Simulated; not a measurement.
# Angle-resolved view of the (100) face of bcc Ta (8-atom slab), part 4 of 5

Wanted: the bands by layer, the work function or ionisation potential, and valence spectra of the (100) face of bcc Ta (8-atom slab).

DFT, PBE, plane-wave PAW, default files, scalar-relativistic (the session's first sound run).

So far, work function, upper face (eV): step 3 (relaxation, PBE) 3.84; step 4 (bands by layer, PBE) 3.84; step 5 (with spin–orbit coupling, PBE spin-orbit) 3.85.

**6. With RPBE**

This step: DFT, RPBE, plane-wave PAW, default files, scalar-relativistic.

The run is repeated with RPBE on the same cell, to see how much the levels hang on the functional.

Input file input.yaml:

```yaml
crystal:
  lattice:
    - [3.30256, 0.0, 0.0]
    - [0.0, 3.30256, 0.0]
    - [0.0, 0.0, 25.55896]
  atoms:
    - { symbol: Ta, position: [1.0, 1.0, 0.7220074805] }
    - { symbol: Ta, position: [0.5, 0.5, 0.6647114853] }
    - { symbol: Ta, position: [1.0, 1.0, 0.5992632354] }
    - { symbol: Ta, position: [0.5, 0.5, 0.532303349] }
    - { symbol: Ta, position: [1.0, 1.0, 0.467696651] }
    - { symbol: Ta, position: [0.5, 0.5, 0.4007367646] }
    - { symbol: Ta, position: [1.0, 1.0, 0.3352885147] }
    - { symbol: Ta, position: [0.5, 0.5, 0.2779925195] }
kpoints:
  mp_grid: { grid: [12, 12, 1] }
scf:
  occupations: { method: fermi_dirac, width: 0.05 }
  n_extra_bands: 8
hamiltonian:
  xc: rpbe
  pseudopotentials: { kind: paw }
output:
  forces: true
  write_potential: true
  volumetric_format: []
  eigenstates:
    kpoints:
      - [0.5, 0.5, 0.0]
      - [0.475, 0.475, 0.0]
      - [0.45, 0.45, 0.0]
      - [0.425, 0.425, 0.0]
      - [0.4, 0.4, 0.0]
      - [0.375, 0.375, 0.0]
      # [... 40 more points ...]
      - [0.5, 0.42857143, 0.0]
      - [0.5, 0.46428571, 0.0]
    e_range: [-8.0, 4.0]
    unfold:
      supercell_matrix: [[1, 0, 0], [0, 1, 0], [0, 0, 1]]
      layers:
        axis: 3
        edges: [0.117376, 0.370787, 0.451545, 0.548455, 0.629213, 0.882624]
```

Started as:

```bash
> dft run input.yaml --threads 4 --pin off --max-ram 8192MiB --backend cpu --events-out ev --progress --plain --runs-dir out
```

Numbers of over 12 decimals in the logs are rounded to 6 here.

What it wrote:

```text
[...]
Crystal: 8 atoms, lattice volume = 278.769 Å³
Basis set: ecut = 420 eV, 5549 PW (Γ), exchange–correlation on 48×48×360 points (8 copies of the dense FFT grid, shifted against one another)
Bands: 60, of which v1, the nominal top of the filled ones, is band 52 counted from 1 (51 counted from 0)
Symmetry: 16 space group operations
[...]
k-points: 28 of 144
[...]
SCF iter   1: F=—  HF=-79555.596600 eV  |F-HF|=—  |Δ(HF+E_count)|=         —  Δρ=1.31e-2  dr2=1.62e1  ethr=1.77e-3  ⟨swp⟩=9.4  Hψ=7874  notcnv=0  defer=1
[...]
SCF iter   9: F=-79555.224045 eV  HF=-79555.224045 eV  |F-HF|=5.97e-10  |Δ(HF+E_count)|=   6.29e-8  Δρ=2.24e-6  dr2=1.77e-8  ethr=9.62e-11  ⟨swp⟩=17.1  Hψ=15190  notcnv=0
SCF 1 converged in 9 iterations: F = -79555.224045 eV  dr2 = 1.77e-8
[...]
SCF converged after 9 iterations
Free energy (F): -79555.224045 eV
[...]
Internal energy: -79555.159035 eV  (E = F + TS)
E sigma→0 (E₀):  -79555.191540 eV
Entropy (-TS):   -0.065010 eV (-8.126 meV/atom)
Fermi energy:    8.110553 eV
[...]
--- Forces (eV/Å), atoms counted from 1 ---
  atom   1  Ta    -0.00000000     0.00000000     0.18377494
  atom   2  Ta    -0.00000000     0.00000000     0.01790517
  atom   3  Ta     0.00000000     0.00000000     0.02937148
  atom   4  Ta     0.00000000     0.00000000    -0.12989818
  atom   5  Ta     0.00000000     0.00000000     0.12989818
  atom   6  Ta     0.00000000    -0.00000000    -0.02937148
  atom   7  Ta    -0.00000000     0.00000000    -0.01790517
  atom   8  Ta     0.00000000     0.00000000    -0.18377494
  max |Σ_I F_I| component: 4.89e-29 eV/Å
--- Band table (eV; the first three rows and the last of 28) ---
  k-point 0: bands = [... 48 lower, 8.7328, 8.7464, 8.7464, 8.7534, 8.8377, 8.8461, 8.8461, 9.0399, ... 4 higher]
  k-point 1: bands = [... 48 lower, 8.3399, 8.5025, 8.5886, 8.6355, 8.6870, 8.9980, 9.0193, 9.0550, ... 4 higher]
  k-point 2: bands = [... 48 lower, 7.9377, 8.0726, 8.2694, 8.3707, 8.6191, 8.7058, 8.9498, 9.2868, ... 4 higher]
  k-point 27: bands = [... 48 lower, 7.1926, 7.1926, 7.9201, 7.9201, 8.9477, 8.9477, 10.3101, 10.3101, ... 4 higher]
```

Wall time 15 s (4 threads of Arm Neoverse V2, shared host); peak memory 0.9 GiB; 60 s of CPU time.

Numbers from this step:

```
free energy               : -79555.2240 eV
energy at zero smearing   : -79555.1915 eV
smearing term TS          : 0.06501 eV
Fermi energy              : 8.111 eV
work function, upper face : 3.698 eV
work function, lower face : 3.698 eV
```

A(k,E), total over k along the path and E. Zero: Fermi level.

Ten even steps from '_' (0.0 eV⁻¹) to '@' (15.2 eV⁻¹), each cell a mean:
```
____--______......::::------..::==::....::::..____..::..____
..____==::........::--========::__..::::::::----::......__..
..::____------======++##@@##==----::..::--::--====::::..::..
____..______....--++++--::--++------==::....::::::::..::____
::::..::......--==::--::::::--++==--::--====--::::--==..::::
....::------====::--..______..::==++++--::....::--==--==....
==++****####++----..____________..--====++++==--::::--====--
@@@@%%****++----..................__..--====++**++====##@@@@
::::::------==::__________________......______..::--==--::::
::::::::------==--..________..........____________::::::::::
______..::::::--==::::::::::::::::::....________::::::______
..............__::====--::----==--::..::::::::::--==::::....
::..::::______..____::------::......::::::----++==::::....::
::::......______....____________......::--====::______::::::
________....__..____..........______..::::..________________
__________....____________________......____________________
____________..____..__________..____..______________________
______________..______........____..________________________
________________..______________..__________________________
__________________....______....____________________________
______________________......__..____________________________
______________________......________________________________
```
Columns: k along the path (Å⁻¹) from 0 to 3.25; rows upwards: E (eV) from -7.7 to 1.61.

Peaks of A(k,E) at the labelled points: for each region the eleven nearest the zero at most, each over 6 % of that point's highest, and the highest may be left out; weight and spread sum the levels within three half widths or 0.3 eV, so near peaks share levels. Peaks of the spectral function, the first 40 of 85 rows:

| point | weight on | E (eV) | A (1/eV) | weight near the peak | rms spread of levels (eV) |
| --- | --- | --- | --- | --- | --- |
| M | total | -3.52 | 8.211 | 2 | 0 |
| M | total | -2.44 | 8.313 | 2 | 0 |
| M | total | -1.68 | 19.3 | 8 | 0.089 |
| M | total | -1.52 | 19.75 | 10 | 0.133 |
| M | total | -1.34 | 11.95 | 6 | 0.086 |
| M | total | -0.92 | 8.86 | 2 | 0 |
| M | total | -0.2 | 8.177 | 2 | 0 |
| M | total | 0.84 | 8.133 | 2 | 0 |
| M | top | -3.52 | 2.627 | 0.647 | 0 |
| M | top | -2.44 | 2.478 | 0.603 | 0 |
| M | top | -1.68 | 3.08 | 1.65 | 0.085 |
| M | top | -1.5 | 5.306 | 2.449 | 0.13 |
| M | top | -1.34 | 4.201 | 1.926 | 0.088 |
| M | top | -0.92 | 2.666 | 0.605 | 0 |
| M | top | -0.2 | 1.884 | 0.457 | 0 |
| M | top | 0.84 | 1.08 | 0.257 | 0 |
| M | middle | -4.12 | 2.26 | 0.564 | 0 |
| M | middle | -2.44 | 2.477 | 0.612 | 0 |
| M | middle | -1.68 | 3.746 | 1.407 | 0.085 |
| M | middle | -1.52 | 3.019 | 1.5 | 0.106 |
| M | middle | -0.92 | 1.972 | 0.466 | 0 |
| M | middle | -0.2 | 1.05 | 0.251 | 0 |
| M | middle | 0.84 | 2.989 | 0.747 | 0 |
| Γ | total | -3.62 | 9.451 | 4 | 0.135 |
| Γ | total | -3.4 | 6.158 | 4 | 0.156 |
| Γ | total | -3.26 | 5.677 | 2 | 0.076 |
| Γ | total | -2.86 | 7.944 | 2 | 0.017 |
| Γ | total | -1.68 | 4.09 | 1 | 0 |
| Γ | total | -0.38 | 4.577 | 1 | 0 |
| Γ | total | 0 | 8.509 | 2 | 0.012 |
| Γ | total | 0.64 | 25.42 | 10 | 0.113 |
| Γ | total | 0.92 | 11.46 | 10 | 0.113 |
| Γ | total | 1.28 | 5.319 | 2 | 0.118 |
| Γ | total | 1.52 | 4.858 | 2 | 0.118 |
| Γ | top | -3.62 | 2.653 | 1.098 | 0.133 |
| Γ | top | -3.4 | 1.631 | 1.126 | 0.16 |
| Γ | top | -3.26 | 1.651 | 0.558 | 0.076 |
| Γ | top | -2.86 | 1.881 | 0.465 | 0.017 |
| Γ | top | -1.68 | 0.7 | 0.166 | 0 |
| Γ | top | -0.38 | 1.004 | 0.194 | 0 |

The planar mean, electrostatic potential oscillates, so the rows of the table below give means over windows of 1.7 Å about each position, cut where the curve ends. Its maxima inside the range that stand out by 2 % of the span (Å: eV): 7.8: -10.1, 9.4: -7.06, 11.1: -6.46, 12.8: -7.13, 14.5: -6.46, 16.2: -7.06, 17.7: -10.1. Its minima: 7.1: -13.9, 8.5: -13.5, 10.2: -13.3, 11.9: -13.1, 13.6: -13.1, 15.3: -13.3, 17.0: -13.5, 18.5: -13.9.

From the Fermi level. Planar mean, electrostatic potential against z; means over each step:

| z (Å) | planar mean, electrostatic potential (eV) |
| --- | --- |
| 0.85 | 3.70 |
| 2.55 | 3.69 |
| 4.25 | 3.53 |
| 5.95 | -1.35 |
| 7.65 | -12.0 |
| 9.35 | -10.1 |
| 11.05 | -9.69 |
| 12.75 | -10.1 |
| 14.45 | -9.68 |
| 16.15 | -10.1 |
| 17.85 | -12.0 |
| 19.55 | -1.86 |
| 21.25 | 3.51 |
| 22.95 | 3.69 |
| 24.65 | 3.70 |

Levels are drawn here with a half width of 0.08 eV, so heights of A(k,E) don't compare between steps with other widths.

Side by side:

| quantity | this run | base run | difference |
| --- | --- | --- | --- |
| work function, upper face (eV) | 3.6981 | 3.8415 | -0.143 |
| work function, lower face (eV) | 3.6981 | 3.8415 | -0.143 |

One result that differs is the work function, upper face, 3.70 eV against 3.84 eV.

**7. Constant-energy maps**

This step: DFT, PBE, plane-wave PAW, default files, scalar-relativistic.

Analysers record intensity over the zone at fixed energy, so the same weights are taken on a square grid of wave vectors.

input.yaml, the sections that differ from step 6:

```yaml
hamiltonian:
  xc: pbe
  pseudopotentials: { kind: paw }
output:
  forces: true
  write_potential: true
  volumetric_format: []
  eigenstates:
    kpoints:
      - [0.3797699, 0.3797699, 0.0]
      - [0.4417929, 0.3797699, 0.0]
      - [-0.4961841, 0.3797699, 0.0]
      - [-0.4341611, 0.3797699, 0.0]
      - [-0.3721381, 0.3797699, 0.0]
      - [-0.3101151, 0.3797699, 0.0]
      # [... 58 more points ...]
      - [0.0, -0.062023, 0.0]
      - [0.0, 0.0, 0.0]
    e_range: [-3.0, 1.5]
    unfold:
      supercell_matrix: [[1, 0, 0], [0, 1, 0], [0, 0, 1]]
      layers:
        axis: 3
        edges: [0.117376, 0.370787, 0.451545, 0.548455, 0.629213, 0.882624]
# crystal, kpoints, scf: as in step 6
```

What it wrote:

```text
[...]
Crystal: 8 atoms, lattice volume = 278.769 Å³
Basis set: ecut = 420 eV, 5549 PW (Γ), exchange–correlation on 48×48×360 points (8 copies of the dense FFT grid, shifted against one another)
Bands: 60, of which v1, the nominal top of the filled ones, is band 52 counted from 1 (51 counted from 0)
Symmetry: 16 space group operations
[...]
k-points: 28 of 144
[...]
SCF iter   1: F=—  HF=-79454.984409 eV  |F-HF|=—  |Δ(HF+E_count)|=         —  Δρ=1.29e-2  dr2=1.59e1  ethr=1.77e-3  ⟨swp⟩=9.4  Hψ=7878  notcnv=0  defer=2
[...]
SCF iter  10: F=-79454.624956 eV  HF=-79454.624956 eV  |F-HF|=1.16e-9  |Δ(HF+E_count)|=   5.33e-9  Δρ=6.07e-7  dr2=1.94e-9  ethr=7.97e-11  ⟨swp⟩=8.6  Hψ=12363  notcnv=0
SCF 1 converged in 10 iterations: F = -79454.624956 eV  dr2 = 1.94e-9
[...]
SCF converged after 10 iterations
Free energy (F): -79454.624956 eV
[...]
Internal energy: -79454.559390 eV  (E = F + TS)
E sigma→0 (E₀):  -79454.592173 eV
Entropy (-TS):   -0.065566 eV (-8.196 meV/atom)
Fermi energy:    7.993222 eV
[...]
--- Forces (eV/Å), atoms counted from 1 ---
  atom   1  Ta    -0.00000000     0.00000000    -0.05708427
  atom   2  Ta     0.00000000     0.00000000     0.02521220
  atom   3  Ta     0.00000000     0.00000000     0.03629387
  atom   4  Ta     0.00000000     0.00000000    -0.15128997
  atom   5  Ta    -0.00000000     0.00000000     0.15128997
  atom   6  Ta     0.00000000     0.00000000    -0.03629387
  atom   7  Ta     0.00000000     0.00000000    -0.02521220
  atom   8  Ta    -0.00000000     0.00000000     0.05708427
  max |Σ_I F_I| component: 1.39e-17 eV/Å
--- Band table (eV; the first three rows and the last of 28) ---
  k-point 0: bands = [... 48 lower, 8.6026, 8.6136, 8.6136, 8.6219, 8.7071, 8.7210, 8.7210, 8.9170, ... 4 higher]
  k-point 1: bands = [... 48 lower, 8.2109, 8.3744, 8.4590, 8.5081, 8.5555, 8.8733, 8.8928, 8.9253, ... 4 higher]
  k-point 2: bands = [... 48 lower, 7.8126, 7.9446, 8.1412, 8.2452, 8.4896, 8.5781, 8.8234, 9.1629, ... 4 higher]
  k-point 27: bands = [... 48 lower, 7.0849, 7.0849, 7.8169, 7.8169, 8.8521, 8.8521, 10.2063, 10.2063, ... 4 higher]
```

Run time: 20 s. Hardware: 4 threads; peak memory 0.95 GiB.

This step gave:

- free energy: -79454.6250 eV
- energy at zero smearing: -79454.5922 eV
- smearing term TS: 0.06557 eV
- Fermi energy: 7.993 eV
- work function, upper face: 3.841 eV
- work function, lower face: 3.841 eV

A(k, E = +0.00 eV), top over kx and ky. Zero: Fermi level; centre [0, 0, 0]; axes [1, 0, 0], [0, 1, 0].

Values in eV⁻¹, 12 rows by 16 columns, each cell a mean:
```
0.39 0.32 0.34 0.40 0.49 0.82 1.28 1.14 1.14 1.28 0.82 0.49 0.40 0.34 0.32 0.39
0.33 0.36 0.33 0.41 0.77 0.81 1.07 1.03 1.03 1.07 0.81 0.77 0.41 0.33 0.36 0.33
0.39 0.38 0.40 0.37 0.42 0.75 1.28 1.21 1.21 1.28 0.75 0.42 0.37 0.40 0.38 0.39
0.45 0.85 0.79 0.36 0.38 0.58 0.85 1.08 1.08 0.85 0.58 0.38 0.36 0.79 0.85 0.45
1.16 0.84 0.89 1.10 0.71 1.03 1.42 1.82 1.82 1.42 1.03 0.71 1.10 0.89 0.84 1.16
1.21 1.06 1.06 1.29 1.08 1.46 1.80 2.04 2.04 1.80 1.46 1.08 1.29 1.06 1.06 1.21
1.21 1.06 1.06 1.29 1.08 1.46 1.80 2.04 2.04 1.80 1.46 1.08 1.29 1.06 1.06 1.21
1.16 0.84 0.89 1.10 0.71 1.03 1.42 1.82 1.82 1.42 1.03 0.71 1.10 0.89 0.84 1.16
0.45 0.85 0.79 0.36 0.38 0.58 0.85 1.08 1.08 0.85 0.58 0.38 0.36 0.79 0.85 0.45
0.39 0.38 0.40 0.37 0.42 0.75 1.28 1.21 1.21 1.28 0.75 0.42 0.37 0.40 0.38 0.39
0.33 0.36 0.33 0.41 0.77 0.81 1.07 1.03 1.03 1.07 0.81 0.77 0.41 0.33 0.36 0.33
0.39 0.32 0.34 0.40 0.49 0.82 1.28 1.14 1.14 1.28 0.82 0.49 0.40 0.34 0.32 0.39
```
Columns: kx (Å⁻¹) from -1.18 to 1.18; rows upwards: ky (Å⁻¹) from -1.18 to 1.18.

A(k, E = -0.50 eV), top over kx and ky. Zero: Fermi level; centre [0, 0, 0]; axes [1, 0, 0], [0, 1, 0].

Values in eV⁻¹, 12 rows by 16 columns, each cell a mean:
```
0.76 0.92 0.89 0.78 1.12 1.07 1.29 1.25 1.25 1.29 1.07 1.12 0.78 0.89 0.92 0.76
0.99 0.63 0.68 1.03 0.95 0.96 1.26 1.09 1.09 1.26 0.96 0.95 1.03 0.68 0.63 0.99
0.77 0.95 0.91 0.75 1.00 1.08 1.32 1.27 1.27 1.32 1.08 1.00 0.75 0.91 0.95 0.77
1.19 0.96 1.00 1.04 0.79 1.17 1.42 1.62 1.62 1.42 1.17 0.79 1.04 1.00 0.96 1.19
1.14 1.11 1.10 1.21 1.35 1.11 1.17 1.58 1.58 1.17 1.11 1.35 1.21 1.10 1.11 1.14
1.30 1.13 1.18 1.31 1.55 1.75 1.18 0.79 0.79 1.18 1.75 1.55 1.31 1.18 1.13 1.30
1.30 1.13 1.18 1.31 1.55 1.75 1.18 0.79 0.79 1.18 1.75 1.55 1.31 1.18 1.13 1.30
1.14 1.11 1.10 1.21 1.35 1.11 1.17 1.58 1.58 1.17 1.11 1.35 1.21 1.10 1.11 1.14
1.19 0.96 1.00 1.04 0.79 1.17 1.42 1.62 1.62 1.42 1.17 0.79 1.04 1.00 0.96 1.19
0.77 0.95 0.91 0.75 1.00 1.08 1.32 1.27 1.27 1.32 1.08 1.00 0.75 0.91 0.95 0.77
0.99 0.63 0.68 1.03 0.95 0.96 1.26 1.09 1.09 1.26 0.96 0.95 1.03 0.68 0.63 0.99
0.76 0.92 0.89 0.78 1.12 1.07 1.29 1.25 1.25 1.29 1.07 1.12 0.78 0.89 0.92 0.76
```
Columns: kx (Å⁻¹) from -1.18 to 1.18; rows upwards: ky (Å⁻¹) from -1.18 to 1.18.

Levels are drawn here with a half width of 0.15 eV, so heights of A(k,E) don't compare between steps with other widths.

In the map at +0.00 eV the intensity peaks 0.24 Å⁻¹ from the map's centre (the map runs past the first zone), and 50 % of the points pass 30 % of that peak; the grid step of 0.12 Å⁻¹ is coarse against sharp contours.

[end of part 4 of 5]

[Logs are printed without paths, hosts, clocks, repeated set-up lines and the standing remarks that a program may print on its own settings, such as how far it seeks lower states.]

[Hosts, paths, dates, database ids (printed as entryN), source tags and the programs' standing remarks are cut or masked in the printed files.]

[Maps of the electrostatic potential energy from the program leave out the sawtooth potential of an applied field or a dipole correction, so their vacuum need not be flat; work functions include it.]
